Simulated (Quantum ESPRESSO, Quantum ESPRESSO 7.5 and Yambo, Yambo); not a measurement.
**A GW chain in Yambo: WS2 (2H monolayer)**

Aim: the G0W0 gap of WS2 (2H monolayer) on PBE, step by step.

Method: PBE and many-body steps on it, plane waves, in Quantum ESPRESSO 7.5 and Yambo 5.3.0.

**What was measured.**

- Gap 2.238 ± 0.003 eV: free-particle direct gap at K; magneto-absorption of Rydberg excitons; 4 K; monolayer (exfoliated monolayer encapsulated in hBN) (“Revealing exciton masses and dielectric properties of monolayer semiconductors with high magnetic fields”, 2019, pmc:6744484).

- Gap 2.27 eV: quasiparticle gap, capped by bilayer graphene, n=1 energy plus inferred exciton binding energy; reflectance contrast spectroscopy with empirical scaling; 70 K; monolayer (exfoliated monolayer covered with bilayer graphene) on fused silica (“Coulomb engineering of the bandgap and excitons in two-dimensional materials”, 2017, pmc:5418602).

- Gap 2.14 eV: transport (quasiparticle) gap of monolayer from electron and hole threshold voltage difference; ionic liquid gated FET transport; 240 K; monolayer (exfoliated monolayer on SiO2/Si covered by DEME-TFSI ionic liquid) (“Mono- and Bilayer WS2 Light-Emitting Transistors”, 2014, arxiv:1403.7551).

- Gap 1.963 eV: optical gap, A exciton PL peak at room temperature; photoluminescence; 300 K; monolayer (pristine CVD-grown monolayer) (“Sulfur Vacancy Related Optical Transitions in Graded Alloys of MoxW1-xS2 Monolayers”, 2023, arxiv:2308.14990).

- Gap 1.98 eV: direct optical gap at K from PL peak; photoluminescence, 532 nm; 300 K; monolayer (APCVD monolayer on SiO2/Si) on SiO2/Si (“Fabrication and Characterization of MoS2/h-BN and WS2/h-BN Heterostructures”, 2020, pmc:7765550).

This is a selection; 30 further reports are not listed.

### 1. The starting structure

The cell holds 3 atoms: 1 W and 2 S. Cell: a = 3.187 Å, b = 3.187 Å, c = 16.000 Å, α = 90.0°, β = 90.0°, γ = 120.0°. Vacuum lies along c.

The structure was relaxed with PBE. The runs that relaxed it are not among those shown. Spin-orbit coupling is left out unless a step names it.

### 2. Ground state

This step: Quantum ESPRESSO 7.5; DFT, PBE, plane waves, norm-conserving pseudopotentials.

The ground-state density comes first.

The input, pw.in:

```
&control
  calculation = 'scf'
  prefix = 'x'
  outdir = 'o'
  pseudo_dir = 'pseudo'
/
&system
  ibrav = 0
  nat = 3
  ntyp = 2
  ecutwfc = 62.0
  nbnd = 18
  force_symmorphic = .true.
/
&electrons
  conv_thr = 1e-10
  electron_maxstep = 80
  mixing_beta = 0.5
/
ATOMIC_SPECIES
  W 183.84 W.upf
  S 32.06 S.upf
CELL_PARAMETERS angstrom
  3.1869316500 0.0000000000 0.0000000000
  -1.5934658250 2.7599637690 0.0000000000
  0.0000000000 0.0000000000 16.0000000000
ATOMIC_POSITIONS crystal
  W 0.3333333333 0.6666666667 0.5000000000
  S 0.6666666667 0.3333333333 0.5982131500
  S 0.6666666667 0.3333333333 0.4017868500
K_POINTS automatic
  12 12 1 0 0 0
```

Command:

```bash
> OMP_NUM_THREADS=1 mpirun -n 4 pw.x -nk 4 -in pw.in > pw.out
```

Output:

```text
Program PWSCF v.7.5 starts

     This program is part of the open-source Quantum ESPRESSO suite
     for quantum simulation of materials; please cite
         "P. Giannozzi et al., J. Phys.:Condens. Matter 21 395502 (2009);
         "P. Giannozzi et al., J. Phys.:Condens. Matter 29 465901 (2017);
         "P. Giannozzi et al., J. Chem. Phys. 152 154105 (2020);
     in publications or presentations arising from this work. More details at
     Message from routine setup:
     using ibrav=0 with symmetry is DISCOURAGED, use correct ibrav instead

     G-vector sticks info

     bravais-lattice index     =            0
     lattice parameter (alat)  =       6.0224  a.u.
     unit-cell volume          =     949.7137 (a.u.)^3
     number of atoms/cell      =            3
     number of atomic types    =            2
     number of electrons       =        26.00
     number of Kohn-Sham states=           18
     kinetic-energy cutoff     =      62.0000  Ry
     charge density cutoff     =     248.0000  Ry
     scf convergence threshold =      1.0E-10
     mixing beta               =       0.5000
     number of iterations used =            8  plain     mixing
     Exchange-correlation= PBE
                           (   1   4   3   4   0   0   0)

     celldm(1)=   6.022428  celldm(2)=   0.000000  celldm(3)=   0.000000
     celldm(4)=   0.000000  celldm(5)=   0.000000  celldm(6)=   0.000000

     crystal axes: (cart. coord. in units of alat)
               a(1) = (   1.000000   0.000000   0.000000 )
               a(2) = (  -0.500000   0.866025   0.000000 )
               a(3) = (   0.000000   0.000000   5.020503 )

     reciprocal axes: (cart. coord. in units 2 pi/alat)
               b(1) = (  1.000000  0.577350 -0.000000 )
               b(2) = (  0.000000  1.154701  0.000000 )
               b(3) = (  0.000000 -0.000000  0.199183 )
     Pseudo is Norm-conserving + core correction, Zval = 14.0
     Generated using ONCVPSP code by D. R. Hamann
     Using radial grid of 1396 points,  8 beta functions with:
     Pseudo is Norm-conserving + core correction, Zval =  6.0
     Generated using ONCVPSP code by D. R. Hamann
     Using radial grid of 1146 points,  6 beta functions with:
     W                14.00   183.84000     W ( 1.00)
     S                 6.00    32.06000     S ( 1.00)

     12 Sym. Ops. (no inversion) found

   Cartesian axes

     site n.     atom                  positions (alat units)
         1        W      tau(   1) = (  -0.0000000   0.5773503   2.5102515  )
         2        S      tau(   2) = (   0.5000000   0.2886751   3.0033309  )
         3        S      tau(   3) = (   0.5000000   0.2886751   2.0171721  )

     number of k points=    19
                       cart. coord. in units 2pi/alat
        k(    1) = (   0.0000000   0.0000000   0.0000000), wk =   0.0138889
        k(    2) = (   0.0000000   0.0962250   0.0000000), wk =   0.0833333
        k(    3) = (   0.0000000   0.1924501   0.0000000), wk =   0.0833333
        k(    4) = (   0.0000000   0.2886751   0.0000000), wk =   0.0833333
        k(    5) = (   0.0000000   0.3849002   0.0000000), wk =   0.0833333
        k(    6) = (   0.0000000   0.4811252   0.0000000), wk =   0.0833333
        k(    7) = (   0.0000000  -0.5773503   0.0000000), wk =   0.0416667
        k(    8) = (   0.0833333   0.1443376   0.0000000), wk =   0.0833333
        k(    9) = (   0.0833333   0.2405626   0.0000000), wk =   0.1666667
        k(   10) = (   0.0833333   0.3367877   0.0000000), wk =   0.1666667
     [... 7 further rows ...]
        k(   18) = (   0.2500000   0.5292377   0.0000000), wk =   0.1666667
        k(   19) = (   0.3333333   0.5773503   0.0000000), wk =   0.0277778

     Dense  grid:    62407 G-vectors     FFT dimensions: (  32,  32, 160)

     Initial potential from superposition of free atoms

     starting charge      25.9994, renormalised to      26.0000
     Starting wfcs are   18 randomized atomic wfcs

     per-process dynamical memory:    55.6 Mb

     Self-consistent Calculation

     iteration #  1     ecut=    62.00 Ry     beta= 0.50

     Threshold (ethr) on eigenvalues was too large:
     Diagonalizing with lowered threshold

     total energy              =    -196.01583307 Ry
     estimated scf accuracy    <       0.09593104 Ry

     iteration #  2     ecut=    62.00 Ry     beta= 0.50

     total energy              =    -196.02491897 Ry
     estimated scf accuracy    <       0.02848977 Ry

     iteration #  3     ecut=    62.00 Ry     beta= 0.50

     total energy              =    -196.03042637 Ry
     estimated scf accuracy    <       0.03226892 Ry

     iteration #  4     ecut=    62.00 Ry     beta= 0.50

     total energy              =    -196.03453394 Ry
     estimated scf accuracy    <       0.00073608 Ry

     iteration #  5     ecut=    62.00 Ry     beta= 0.50

     total energy              =    -196.03468679 Ry
     estimated scf accuracy    <       0.00037181 Ry

     iteration #  6     ecut=    62.00 Ry     beta= 0.50

     total energy              =    -196.03472204 Ry
     estimated scf accuracy    <       0.00001532 Ry

     iteration #  7     ecut=    62.00 Ry     beta= 0.50

     total energy              =    -196.03472792 Ry
     estimated scf accuracy    <       0.00000195 Ry

     iteration #  8     ecut=    62.00 Ry     beta= 0.50

     total energy              =    -196.03472775 Ry
     estimated scf accuracy    <       0.00000071 Ry

     iteration #  9     ecut=    62.00 Ry     beta= 0.50

     total energy              =    -196.03472795 Ry
     estimated scf accuracy    <       0.00000009 Ry

     iteration # 10     ecut=    62.00 Ry     beta= 0.50

     total energy              =    -196.03472795 Ry
     estimated scf accuracy    <       0.00000002 Ry

     iteration # 11     ecut=    62.00 Ry     beta= 0.50

     total energy              =    -196.03472796 Ry
     estimated scf accuracy    <          1.2E-09 Ry

     iteration # 12     ecut=    62.00 Ry     beta= 0.50

     total energy              =    -196.03472796 Ry
     estimated scf accuracy    <          1.4E-10 Ry

     iteration # 13     ecut=    62.00 Ry     beta= 0.50

     End of self-consistent calculation

          k = 0.0000 0.0000 0.0000 (  7833 PWs)   bands (ev):

   -73.4103 -37.6401 -37.4887 -37.4887 -14.0833 -12.4619  -5.6711  -2.1900
    -2.1900  -1.4560  -0.9677  -0.9677   0.6068   3.5180   3.5180   3.6644
     3.6644   5.5754

          k = 0.0000 0.0962 0.0000 (  7843 PWs)   bands (ev):

   -73.4092 -37.6360 -37.5110 -37.4939 -13.9700 -12.4200  -5.5349  -2.4869
    -2.0792  -1.8552  -1.1459  -0.7682   0.5483   3.3897   3.4196   3.5639
     3.7293   5.8697

          k = 0.0000 0.1925 0.0000 (  7875 PWs)   bands (ev):

   -73.4063 -37.6251 -37.5716 -37.5080 -13.6472 -12.3011  -5.1676  -3.1748
    -2.4987  -1.7739  -1.5618  -0.7578   0.2854   3.0003   3.3467   3.4352
     4.2152   6.3520

          k = 0.0000 0.2887 0.0000 (  7885 PWs)   bands (ev):

     [... further k-points ...]

     highest occupied, lowest unoccupied level (ev):     0.6478    2.4591

!    total energy              =    -196.03472796 Ry
     estimated scf accuracy    <          3.8E-11 Ry

     The total energy is the sum of the following terms:
     one-electron contribution =    -783.52396975 Ry
     hartree contribution      =     392.45803994 Ry
     xc contribution           =     -45.87677084 Ry
     ewald contribution        =     240.90797269 Ry

     convergence has been achieved in  13 iterations

     XML data file, charge density, pseudopotentials, collected wavefunctions

=------------------------------------------------------------------------------=
   JOB DONE.
=------------------------------------------------------------------------------=
```

The job ended after 13 s (4 MPI ranks of Arm Neoverse V2, shared host; peak memory 0.39 GiB; 53 s of CPU time).

This step gave:

```yaml
total_energy: -2667.1884 eV
gap: 1.811 eV
k_of_the_valence_top: 0.3333, 0.3333, 0
k_of_the_conduction_bottom: 0.3333, 0.3333, 0
least_direct_gap: 1.811 eV
```

The gap is direct, at (0.333, 0.333, 0.000).

### 3. Bands along the symmetry lines

Levels along a band path, at the cheap level, show where the edges lie and whether the meshes to come will hold them.

The input, pw.in:

```
&control
  calculation = 'bands'
  prefix = 'x'
  outdir = 'o'
  pseudo_dir = 'pseudo'
/
&system
  ibrav = 0
  nat = 3
  ntyp = 2
  ecutwfc = 62.0
  nbnd = 19
  force_symmorphic = .true.
/
&electrons
  conv_thr = 1e-9
  electron_maxstep = 80
  diago_full_acc = .true.
  diago_thr_init = 5e-6
/
ATOMIC_SPECIES
  W 183.84 W.upf
  S 32.06 S.upf
CELL_PARAMETERS angstrom
  3.1869316500 0.0000000000 0.0000000000
  -1.5934658250 2.7599637690 0.0000000000
  0.0000000000 0.0000000000 16.0000000000
ATOMIC_POSITIONS crystal
  W 0.3333333333 0.6666666667 0.5000000000
  S 0.6666666667 0.3333333333 0.5982131500
  S 0.6666666667 0.3333333333 0.4017868500
K_POINTS crystal
  25
  0.00000000 0.00000000 0.00000000 1
  0.06250000 0.00000000 0.00000000 1
  0.12500000 0.00000000 0.00000000 1
  0.18750000 0.00000000 0.00000000 1
  0.25000000 0.00000000 0.00000000 1
  0.31250000 0.00000000 0.00000000 1
  0.37500000 0.00000000 0.00000000 1
  0.43750000 0.00000000 0.00000000 1
  0.50000000 0.00000000 0.00000000 1
  0.47916667 0.04166667 0.00000000 1
  0.45833333 0.08333333 0.00000000 1
  0.43750000 0.12500000 0.00000000 1
  0.41666666 0.16666666 0.00000000 1
  0.39583333 0.20833333 0.00000000 1
  0.37500000 0.25000000 0.00000000 1
  0.35416666 0.29166666 0.00000000 1
  0.33333333 0.33333333 0.00000000 1
  0.29166666 0.29166666 0.00000000 1
  0.25000000 0.25000000 0.00000000 1
  0.20833333 0.20833333 0.00000000 1
  0.16666666 0.16666666 0.00000000 1
  0.12500000 0.12500000 0.00000000 1
  0.08333333 0.08333333 0.00000000 1
  0.04166667 0.04166667 0.00000000 1
  0.00000000 0.00000000 0.00000000 1
```

Output:

```text
[banner, memory and clock lines left out]
Program PWSCF v.7.5 starts

     Atomic positions and unit cell read from directory:
     o/x.save/

     Message from routine setup:
     using ibrav=0 with symmetry is DISCOURAGED, use correct ibrav instead

     G-vector sticks info

     bravais-lattice index     =            0
     lattice parameter (alat)  =       6.0224  a.u.
     unit-cell volume          =     949.7137 (a.u.)^3
     number of atoms/cell      =            3
     number of atomic types    =            2
     number of electrons       =        26.00
     number of Kohn-Sham states=           19
     kinetic-energy cutoff     =      62.0000  Ry
     charge density cutoff     =     248.0000  Ry
     Exchange-correlation= PBE
                           (   1   4   3   4   0   0   0)

     celldm(1)=   6.022428  celldm(2)=   0.000000  celldm(3)=   0.000000
     celldm(4)=   0.000000  celldm(5)=   0.000000  celldm(6)=   0.000000

     crystal axes: (cart. coord. in units of alat)
               a(1) = (   1.000000   0.000000   0.000000 )
               a(2) = (  -0.500000   0.866025   0.000000 )
               a(3) = (   0.000000   0.000000   5.020503 )

     reciprocal axes: (cart. coord. in units 2 pi/alat)
               b(1) = (  1.000000  0.577350 -0.000000 )
               b(2) = (  0.000000  1.154701  0.000000 )
               b(3) = (  0.000000 -0.000000  0.199183 )
     Pseudo is Norm-conserving + core correction, Zval = 14.0
     Generated using ONCVPSP code by D. R. Hamann
     Using radial grid of 1396 points,  8 beta functions with:
     Pseudo is Norm-conserving + core correction, Zval =  6.0
     Generated using ONCVPSP code by D. R. Hamann
     Using radial grid of 1146 points,  6 beta functions with:
     W                14.00   183.84000     W ( 1.00)
     S                 6.00    32.06000     S ( 1.00)

     12 Sym. Ops. (no inversion) found

   Cartesian axes

     site n.     atom                  positions (alat units)
         1        W      tau(   1) = (  -0.0000000   0.5773503   2.5102515  )
         2        S      tau(   2) = (   0.5000000   0.2886751   3.0033309  )
         3        S      tau(   3) = (   0.5000000   0.2886751   2.0171721  )

     number of k points=    25
                       cart. coord. in units 2pi/alat
        k(    1) = (   0.0000000   0.0000000   0.0000000), wk =   0.0800000
        k(    2) = (   0.0625000   0.0360844   0.0000000), wk =   0.0800000
        k(    3) = (   0.1250000   0.0721688   0.0000000), wk =   0.0800000
[...]
[... 13 further rows ...]
        k(   24) = (   0.0416667   0.0721688   0.0000000), wk =   0.0800000
        k(   25) = (   0.0000000   0.0000000   0.0000000), wk =   0.0800000

     Dense  grid:    62407 G-vectors     FFT dimensions: (  32,  32, 160)

     The potential is recalculated from file :
     o/x.save/charge-density

     Starting wfcs are   18 randomized atomic wfcs +    1 random wfcs

     Band Structure Calculation

     End of band structure calculation

          k = 0.0000 0.0000 0.0000 (  7833 PWs)   bands (ev):

   -73.4103 -37.6400 -37.4886 -37.4886 -14.0833 -12.4618  -5.6711  -2.1899
    -2.1899  -1.4559  -0.9676  -0.9676   0.6068   3.5180   3.5180   3.6644
     3.6644   5.5754   6.2014

          k = 0.0625 0.0361 0.0000 (  7839 PWs)   bands (ev):

   -73.4096 -37.6377 -37.5013 -37.4915 -14.0192 -12.4381  -5.5937  -2.3622
[...]
3.6407   5.7608   6.4073

          k = 0.1250 0.0722 0.0000 (  7867 PWs)   bands (ev):

[...]
3.9549   6.1011   6.4901

[...]
k = 0.0417 0.0722 0.0000 (  7841 PWs)   bands (ev):

[...]
3.6836   5.8107   6.2907

          k = 0.0000 0.0000 0.0000 (  7833 PWs)   bands (ev):

   -73.4103 -37.6400 -37.4886 -37.4886 -14.0833 -12.4618  -5.6711  -2.1899
    -2.1899  -1.4559  -0.9676  -0.9676   0.6068   3.5180   3.5180   3.6644
     3.6644   5.5754   6.2015

     XML data file, pseudopotentials, collected wavefunctions
```

It took 5.2 s on 4 MPI ranks; peak memory 0.29 GiB.

This step gave:

| Quantity | Value |
| --- | --- |
| gap | 1.811 eV |
| k of the valence top | 0.3333, 0.3333, 0 |
| k of the conduction bottom | 0.3333, 0.3333, 0 |
| least direct gap | 1.811 eV |

The gap is 1.811 eV, as in the run before at this level.

The electronic bands at the labelled points (eV, zero at the top of the highest filled band):

| point | band 10 | band 11 | band 12 | band 13 | band 14 | band 15 | band 16 | band 17 |
| --- | --- | --- | --- | --- | --- | --- | --- | --- |
| Γ | -2.10 | -1.62 | -1.62 | -0.04 | 2.87 | 2.87 | 3.02 | 3.02 |
| halfway | -2.67 | -2.01 | -1.65 | -0.85 | 2.31 | 2.53 | 3.14 | 4.07 |
| M | -3.39 | -2.12 | -1.28 | -0.92 | 2.84 | 3.28 | 4.03 | 4.69 |
| halfway | -3.42 | -2.79 | -2.14 | -0.43 | 2.52 | 3.54 | 3.81 | 4.75 |
| K | -3.88 | -3.23 | -2.37 | 0.00 | 1.81 | 3.33 | 4.01 | 5.49 |
| halfway | -3.42 | -2.27 | -1.37 | -0.85 | 2.02 | 2.78 | 2.97 | 4.52 |
| Γ | -2.10 | -1.62 | -1.62 | -0.04 | 2.87 | 2.87 | 3.02 | 3.02 |

(Continued in part 2 of 3.)

[Paths, hosts, dates, memory and timing lines, banners, echoed tables and standing remarks are left out of the program output.]

[Logs are printed without paths, hosts, clocks, repeated set-up lines and the standing remarks that a program may print on its own settings, such as how far it seeks lower states.]

[Runs of the session that timed out or met a known fault of the program may be left out.]

[Hosts, paths, dates, database ids (printed as entryN), source tags and the programs' standing remarks are cut or masked in the printed files.]
